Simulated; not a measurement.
Entries from a set of simulations; values are calculated unless marked as measured.

### AlP (F-43m): thermal expansion under pressure

Symmetry: F-43m, No. 216, cubic system. The conventional cell has a = 5.499 Å, b = 5.499 Å, c = 5.499 Å, α = 90.00°, β = 90.00°, γ = 90.00°. Nearest to Al lie 4 P at 2.38 Å. Nearest to P lie 4 Al at 2.38 Å. Farther neighbours are not listed.

```
Al P
1.0
     0.00000    2.74959    2.74959
     2.74959    0.00000    2.74959
     2.74959    2.74959    0.00000
Al P
1 1
Direct
  0.00000 0.00000 0.00000
  0.25000 0.25000 0.25000
```

* method: DFT RPBE, scalar-relativistic, plane waves, PAW
* program: unnamed code
* settings of one run: cutoff 487.2 eV, 8×8×8 k-mesh, fixed occupations, highest temperature 800 K, 4×4×4 q-mesh
* cost: 8 runs, 7.6 min in all on 4 threads of Arm Neoverse V2, shared host (the runs of this entry)
* notes: The database entry behind the starting cell differs from later determinations by our own check (0.1 to 0.3 % short, probably kX units). The program’s warnings: phonon interpolation lacks quadrupole term and thermal expansion settings.
* settings of these figures: RPBE, 487.2 eV, k 8×8×8, q 4×4×4, 2 GPa
* volume expansion coefficient at 298 K: 9.818 1e-6/K
* C_P at 298 K: 20.66 J/mol-atom/K
* entropy at 298 K: 21.08 J/mol-atom/K
* isothermal bulk modulus at 298 K: 84.28 GPa
* Grüneisen parameter at 298 K: 0.5051
* volume at 298 K: 20.91 Å³/atom
* principal linear expansion coefficients at 298 K: 3.273, 3.273, 3.273 1e-6/K

Near room temperature and at 2 GPa AlP expands by 9.82 × 10⁻⁶/K in volume by RPBE, with C_P = 20.7 J/(mol K) per mole of atoms and B_T = 84.3 GPa. At low temperature the volume shrinks on warming, because modes with negative Grüneisen parameters outweigh the rest; the coefficient turns positive near 110 K.

[Logs are printed without paths, hosts, clocks, repeated set-up lines and the standing remarks that a program may print on its own settings, such as how far it seeks lower states.]

[Hosts, paths, dates, database ids (printed as entryN), source tags and the programs' standing remarks are cut or masked in the printed files.]

[A step with changed settings may run another functional than the one named; its input shows which.]
